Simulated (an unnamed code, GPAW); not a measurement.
# Second-order optical response of CdF2 (model structure)

Aim: the second-order susceptibility of CdF2 (model structure), which has no centre of inversion. The cell was made here by substitution or stacking, whether or not such a phase is known. The cell is first relaxed with the unnamed code.

Program: GPAW 26.7.0. Level of theory: DFT, PBE, plane-wave PAW (GPAW data sets), scalar-relativistic, independent-particle second-harmonic generation. Results are calculated unless marked as measured.

### 1. Set-up

The cell holds 3 atoms: 1 Cd and 2 F. Its edges and angles: a = 3.128 Å, b = 3.128 Å, c = 28.211 Å, α = 90.0°, β = 90.0°, γ = 90.0°. All Cl replaced by F in a single layer of CdCl2. Vacuum lies along c. The height across the vacuum is the one that the program set for its solve, not the one typed.

### 2. Relaxation

Spectra hang on bond lengths, so the cell is first brought to its minimum.

This step: DFT, PBE, plane-wave PAW, default files, scalar-relativistic, relaxation (unnamed code).

Contents of input.yaml:

```yaml
crystal:
  lattice:
    - [3.12810118, 0.0, 0.0]
    - [0.0, 3.12810118, 0.0]
    - [0.0, 0.0, 18.87485745]
  atoms:
    - { symbol: Cd, position: [0.0, 0.0, 0.5] }
    - { symbol: F, position: [0.5, 0.0, 0.44157016] }
    - { symbol: F, position: [0.0, 0.5, 0.55842984] }
  periodic: [true, true, false]
kpoints:
  mp_grid: { grid: [7, 7, 1] }
scf:
  occupations: { method: fermi_dirac, width: 0.05 }
hamiltonian:
  xc: pbe
output:
  forces: true
  stress: true
relax:
  f_tol: 0.02
  max_steps: 50
  cell: {}
```

Run with:

```console
$ dft run input.yaml --threads 1 --pin off --max-ram 4096MiB --backend cpu --events-out ev --progress --plain --runs-dir out
```

Numbers of over 12 decimals in the logs are rounded to 6 here.

The program printed:

```text
[...]
--- Relaxed structure (13 steps of the walk, 13 accepted, 4 SCFs on fresh bases) ---
  F+E_penalty+E_count = -9871.50708530 eV   max|allowed force component| = 1.375e-3 eV/Å   (the final SCF, on the basis selected at the relaxed cell)
  cell:  # Å, volume = 420.7499 Å³
    - [3.861887, 0, 0]
    - [0, 3.861887, 0.0]
    - [0, 0.0, 28.211420]
  atoms:
    - { symbol: Cd, position: [0, 0, 0.334525] }
    - { symbol: F, position: [0.500000, 0, 0.301332] }
    - { symbol: F, position: [0, 0.500000, 0.367718] }
[key lines of the parts left out:]
SCF converged after 6 iterations
Free energy (F): -9871.507085 eV
Fermi energy:    -6.473575 eV
P = ½ c Tr σ = 0.0129 N/m
```

The job ended after 72 s (1 thread of Arm Neoverse V2, shared host; peak memory 0.47 GiB).

With the open boundary the program solves in a cell lengthened to 28.2 Å along the normal; volumes below are of that cell.

The steps of the relaxation:

```csv
step,energy less that of the first step (eV),largest force component (eV/Å),volume (Å³)
1,0.0000,4.5251,276.05
2,-1.4026,1.2588,303.74
3,-1.6333,0.3303,326.29
4,-1.6527,0.0777,342.06
5,-1.6558,0.0499,339.14
6,-1.6564,0.0001,338.69
7*,-1.8131,0.0069,338.69
8,-1.8888,0.0023,359.68
9,-1.9148,0.0601,391.03
10,-1.9150,0.0193,391.43
11,-1.9149,0.0002,391.59
12*,-1.9861,0.0001,391.59
13,-1.9943,0.0237,413.59
14,-1.9924,0.0004,417.28
15*,-2.0088,0.0003,417.28
16,-2.0078,0.0014,420.75
17*,-2.0093,0.0014,420.75
```

Relaxation steps marked * repeat the geometry before them on a plane-wave basis chosen anew for their cell, so energy and pressure can jump there.

The run keeps the 8 symmetry operations that it works with, so distortions that break them were not tested.

```csv
cell as run,before,after,change
a (Å),3.128,3.862,+23.5 %
b (Å),3.128,3.862,+23.5 %
```

The atoms that moved most (Å, along periodic axes as changes of fractional coordinates times the final cell, across vacuum about the mean position):

```csv
atom,dx,dy,dz,length
F3,0.000,0.000,-0.166,0.166
F2,0.000,0.000,0.166,0.166
```

The relaxed structure:

```xyz
3
Lattice="3.8619 0.0000 0.0000 0.0000 3.8619 0.0000 0.0000 0.0000 28.2114" Properties=species:S:1:pos:R:3
Cd    0.0000    0.0000    9.4374
F     1.9309    0.0000    8.5010
F     0.0000    1.9309   10.3738
```

The relaxation ends with a largest force component of 0.0014 eV/Å.

### 3. Ground state

The self-consistent density comes first; it also tells whether there is a gap, which decides the occupations and the need for a Drude term.

This step: DFT, PBE, plane-wave PAW (GPAW data sets), scalar-relativistic, ground state (GPAW 26.7.0).

The cell differs from the one that the last finished run ended in (c 28.211 → 18.875 Å).

Contents of gs.py:

```python
from ase import Atoms
from ase.dft.bandgap import bandgap
from gpaw import GPAW, PW, FermiDirac

atoms = Atoms(['Cd', 'F', 'F'],
              cell=[[3.861886697500, 0.000000000000, 0.000000000000],
                    [0.000000000000, 3.861886697500, 0.000000000000],
                    [0.000000000000, 0.000000000000, 18.874857450000]],
              scaled_positions=[[1.000000000000, 1.000000000000, 0.500000000000],
                                [0.500000000000, 0.000000000000, 0.450388016400],
                                [0.000000000000, 0.500000000000, 0.549611983600]],
              pbc=[True, True, False])
atoms.calc = GPAW(mode=PW(500), xc='PBE', kpts={'size': (6, 6, 1), 'gamma': True},
                  occupations=FermiDirac(0.05), maxiter=150, txt='gs.txt')
print('energy (eV)', atoms.get_potential_energy())
print('Fermi level (eV)', atoms.calc.get_fermi_level())
print('valence electrons', atoms.calc.get_number_of_electrons())
print('gap (eV)', bandgap(atoms.calc, output=None)[0])
print('direct gap (eV)', bandgap(atoms.calc, direct=True, output=None)[0])
atoms.calc.write('gs.gpw')
```

Run with:

```console
$ OMP_NUM_THREADS=1 python gs.py
```

The program printed:

```text
__  _  _
 | _ |_)|_||  |
 |__||  | ||/\| - 26.7.0

Versions:
  Python: 3.12.14
  ASE:    3.29.0
  Numpy:  2.5.5
  Scipy:  1.18.1
  Libxc:  7.0.0

Input parameters:
  mode=PW(ecut=500.0),
  kpts=MonkhorstPack(size=(6, 6, 1), gamma=True),
  maxiter=150,
  occupations=Occupations(name='fermi-dirac', width=0.05, fixmagmom=False),
  xc=XC(name='PBE')

Diagonalizing LCAO Hamiltonian
Converting LCAO to pw mode
   .--------.
[...]
|         15 |         1.244 |     0.000 |
|         16 |         1.877 |     0.000 |

Gap: 3.783 eV
Transition (v -> c):
  (s=0, k=2, n=12, [0.17, 0.17, 0.00]) -> (s=0, k=0, n=13, [0.00, 0.00, 0.00])
Direct/indirect transitions are different
Direct gap: 3.922 eV
Transition at: (s=0, k=0, n=12, [0.00, 0.00, 0.00])
vacuum-level: 1.442  # V

--- standard output ---
energy (eV) -10.141211
Fermi level (eV) -5.721239
valence electrons 26.0
gap (eV) 3.782828
direct gap (eV) 3.921795
[key lines of the parts left out:]
Converged in 9 steps
Free energy:     -10.141211
dipole moment: (0.933681, 0.933681, -0.000041)  # |e|*Ang
```

Read-outs, printed or worked out from the files:

* energy: -10.14 eV
* Fermi energy: -5.721 eV
* gap on the k-mesh: 3.783 eV
* direct gap on the mesh: 3.922 eV
* electrons: 26

There is a gap, 3.78 eV on this mesh (points off the mesh can give less).

### 4. Momentum matrix elements

Second-order sums need momentum matrix elements between all pairs of bands on a mesh that isn't folded by the point group.

This step: DFT, PBE, plane-wave PAW (GPAW data sets), scalar-relativistic, bands at fixed density, momentum matrix elements (GPAW 26.7.0).

Contents of nlo.py:

```python
from ase.dft.bandgap import bandgap
from gpaw import GPAW, FermiDirac
from gpaw.nlopt.matrixel import make_nlodata

calc = GPAW('gs.gpw').fixed_density(kpts={'size': (13, 13, 1), 'gamma': True}, nbands=35, convergence={'bands': 29},
                                    occupations=FermiDirac(0.001), symmetry={'point_group': False, 'time_reversal': True}, txt='nlo.txt')
print('gap (eV)', bandgap(calc, output=None)[0])
print('direct gap (eV)', bandgap(calc, direct=True, output=None)[0])
print('top band over the Fermi level (eV)', min(calc.get_eigenvalues(kpt=k)[28] for k in range(len(calc.get_ibz_k_points()))) - calc.get_fermi_level())
calc.write('nlo.gpw', mode='all')
make_nlodata('nlo.gpw', ni=1, nf=29).write('mml.npz')
```

Run with:

```console
$ OMP_NUM_THREADS=1 python nlo.py
```

The program printed:

```text
Diagonalizing LCAO Hamiltonian
Converting LCAO to pw mode
convergence criteria:
- Maximum integral of absolute [eigenst]ate change: 4e-08 eV^2 / valence electron
maximum number of iterations: 150

SCF iterations
|iter     |      energy | eigst |  dens |
|iter:   1||             | +2.85 |       |
|iter:   2||             | +1.58 |       |
|iter:   3||             | +0.43 |       |
[...]
|iter:   9||             | -6.61 |       |
|iter:  10||             | -7.37 |       |
|iter:  11||             | -8.12c|       |
SCF steps: 11
  __  _  _
 | _ |_)|_||  |
[...]
Versions:
  Python: 3.12.14
  ASE:    3.29.0
  Numpy:  2.5.5
  Scipy:  1.18.1
  Libxc:  7.0.0

Input parameters:
  mode=PW(ecut=500.0),
  convergence={'bands': 29},
  gpts=array([20, 20, 98]),
  kpts=MonkhorstPack(size=(13, 13, 1), gamma=True),
  maxiter=150,
  nbands=35,
  occupations=Occupations(name='fermi-dirac', width=0.001, fixmagmom=False),
  parallel={},
  symmetry=Symmetry(point_group=False),
  xc=XC(name='PBE')

--- standard output ---
gap (eV) 3.784340
direct gap (eV) 3.921795
top band over the Fermi level (eV) 12.806819
Calculating momentum matrix elements for spin channel 0.
```

### 5. Second-harmonic generation

The second-order response, which needs sums over three bands.

This step: DFT, PBE, plane-wave PAW (GPAW data sets), scalar-relativistic, independent-particle second-harmonic generation (GPAW 26.7.0).

Contents of shg.py:

```python
import numpy as np
from gpaw.mpi import world
from gpaw.nlopt.basic import NLOData
from gpaw.nlopt.shg import get_shg

nlodata = NLOData.load('mml.npz', comm=world)
w = np.linspace(0.05, 6, 121)
for pol in ['xxz', 'zxx']:
    x = get_shg(nlodata, freqs=w, eta=0.05, pol=pol, eshift=0, gauge='lg', out_name=f'shg_{pol}.npy')
    np.savetxt(f'shg_{pol}.txt', np.c_[w, x[1].real * 1e12, x[1].imag * 1e12], fmt='%.5g', header='eV, Re and Im chi(2) in pm/V')
```

Run with:

```console
$ OMP_NUM_THREADS=1 python shg.py
```

The program printed:

```text

--- standard output ---
Calculating SHG spectrum (in 1 cores).
Calculation in the lg gauge for element xxz.

Calculating SHG spectrum (in 1 cores).
Calculation in the lg gauge for element zxx.
```

Numbers from this step:

```
largest chi(2) component at low energy : 1.617 nm pm/V
largest chi(2) at a resonance          : 22.50 nm pm/V
```

The |χ(2)(−2ω;ω,ω)| by pump photon energy; values in nm pm/V:

```csv
pump photon energy (eV),xxz,zxx
0.25,1.63,0.623
0.50,1.69,0.659
0.75,1.80,0.725
1.00,1.96,0.832
1.25,2.22,1.00
1.50,2.64,1.28
1.75,3.41,1.74
2.00,6.10,6.39
2.25,4.71,6.56
2.50,10.8,3.21
2.75,9.95,2.79
3.00,10.1,3.50
3.25,13.2,3.94
3.50,17.7,4.81
3.75,9.42,4.93
4.00,1.70,2.41
4.25,5.72,15.6
4.50,4.08,15.2
4.75,7.92,9.12
5.00,11.8,16.5
5.25,3.53,11.2
5.50,3.65,8.72
5.75,12.2,5.74
6.00,3.20,3.66
```

### 6. Summary of results

```yaml
largest_chi_2_component_at_low_energy_second_harmonic_generation_xxz: 1.62 nm pm/V
```

What this shows: The largest component at low energy is 1.62 nm pm/V; the highest resonance of the components run reaches 23 nm pm/V on the program's fine grid, a height that hangs on mesh and broadening. Heights and fine structure depend on the k-mesh and the broadening typed. These are independent-particle sums without local fields or excitons, and a gap that is too small makes χ(2) too large. The scripts print values over the cell's volume; the tables give them times the cell height, 1.89 nm. Far below the gap xxz and zxx should agree (Kleinman symmetry); they don't here, so these values are doubtful. Besides steps told in other documents, this task had 1 run with a known fault of program or setting; those not told in a step above aren't shown.

[Machine, clock and banner lines and Python warnings are left out of the logs.]

[Logs are printed without paths, hosts, clocks, repeated set-up lines and the standing remarks that a program may print on its own settings, such as how far it seeks lower states.]

[Hosts, paths, dates, database ids (printed as entryN), source tags and the programs' standing remarks are cut or masked in the printed files.]
